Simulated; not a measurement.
## BN (F-43m): top mode with the field, highest of q along x, y and z against volume, fitted and tested on a withheld row

System: BN (F-43m), 1 B and 1 N in the cell. From the study “BN (F-43m): zone-centre modes under pressure”.

Method: DFT LDA, scalar-relativistic, plane waves, PAW; PAW set soft_1. Settings shared by all rows: cutoff 420 eV. These are harmonic frequencies at zero temperature: anharmonic shifts, linewidths and thermal expansion are left out. The PAW files were made for PBE; the program adapts parts of them to the functional of the run, but their partial waves stay those of PBE, an approximation that was not tested in this session. Only the zone centre was solved, so an instability at another wavevector cannot show here.

Each row is one cell with its response, relaxed at fixed volume as far as symmetry leaves anything free; energies are extrapolated to zero smearing, and E0 is that at rest; shape and atoms are relaxed in each cell where symmetry leaves them free.

Computed values, one withheld:

| volume (Å³/atom) | top mode with the field, highest of q along x, y and z (cm⁻¹) |
| --- | --- |
| 5.1612 | 1432.3 |
| 5.2759 | 1402.9 |
| 5.3905 | 1374.7 |
| 5.5052 | ? |
| 5.6199 | 1321.5 |
| 5.6773 | 1308.8 |
| 5.7346 | 1296.4 |
| 5.8493 | 1272.2 |
| 5.964 | 1248.9 |
| 6.0787 | 1226.4 |

**Question.** Choose a law, fit it, and give the withheld top mode with the field, highest of q along x, y and z (volume = 5.5052 Å³/atom).

**Law.** A mode with a constant Grüneisen parameter γ obeys ln ω = const − γ ln V, a straight line in u = ln(V/5.6773). In symbols, ln ω = c0 + c1 u, with top mode with the field, highest of q along x, y and z in cm⁻¹.

**Fit.** Least squares on 9 rows: the means are -0.00812933 for u and 7.18448 for ln ω; the sums about the means are Sxx = 0.0247415 and Sxy = -0.0234663. So c1 = Sxy/Sxx = -0.94846 and c0 = 7.18448 − c1 × (-0.00812933) = 7.17677.

| volume (Å³/atom) | u | ln ω | computed | fit | computed − fit |
| --- | --- | --- | --- | --- | --- |
| 5.1612 | -0.095307 | 7.2670 | 1432.3 | 1432.48 | -0.18 |
| 5.2759 | -0.073326 | 7.2463 | 1402.9 | 1402.93 | -0.03 |
| 5.3905 | -0.051838 | 7.2260 | 1374.7 | 1374.63 | 0.07 |
| 5.6199 | -0.010162 | 7.1865 | 1321.5 | 1321.35 | 0.15 |
| 5.6773 | 0 | 7.1769 | 1308.8 | 1308.67 | 0.13 |
| 5.7346 | 0.010042 | 7.1673 | 1296.4 | 1296.27 | 0.13 |
| 5.8493 | 0.029846 | 7.1485 | 1272.2 | 1272.15 | 0.05 |
| 5.964 | 0.049266 | 7.1300 | 1248.9 | 1248.93 | -0.03 |
| 6.0787 | 0.068315 | 7.1118 | 1226.4 | 1226.57 | -0.17 |

The slope gives γ = −c1 = 0.948: the frequency falls as the cell expands.

**Prediction.** At volume = 5.5052 Å³/atom, u = -0.030783, the fit gives ln ω = 7.2060, so the law predicts 1347.45 cm⁻¹. The computed value is 1347.6 cm⁻¹, 0.15 above the prediction (under 0.1 % of it). The row lies between fitted rows, so this is an interpolation.

Wall times in the study that this comes from, which may hold more runs than are used here (LDA, BN, 2 atoms, cutoff 420 eV), all on 4 threads of Arm Neoverse V2, shared host:

| run | k-mesh | runs | wall time |
| --- | --- | --- | --- |
| cell relaxation | 10×10×10 | 1 | 1 s |
| cell relaxation | 12×12×12 | 2 | 0.74 to 0.92 s each |
| DFPT phonons and Raman tensors | 12×12×12 | 1 | 18 s |
| SCF | 12×12×12 | 9 | 0.33 to 0.4 s each |
| DFPT phonons | 12×12×12 | 9 | 2.9 to 3.4 s each |

[Hosts, paths, dates, database ids (printed as entryN), source tags and the programs' standing remarks are cut or masked in the printed files.]
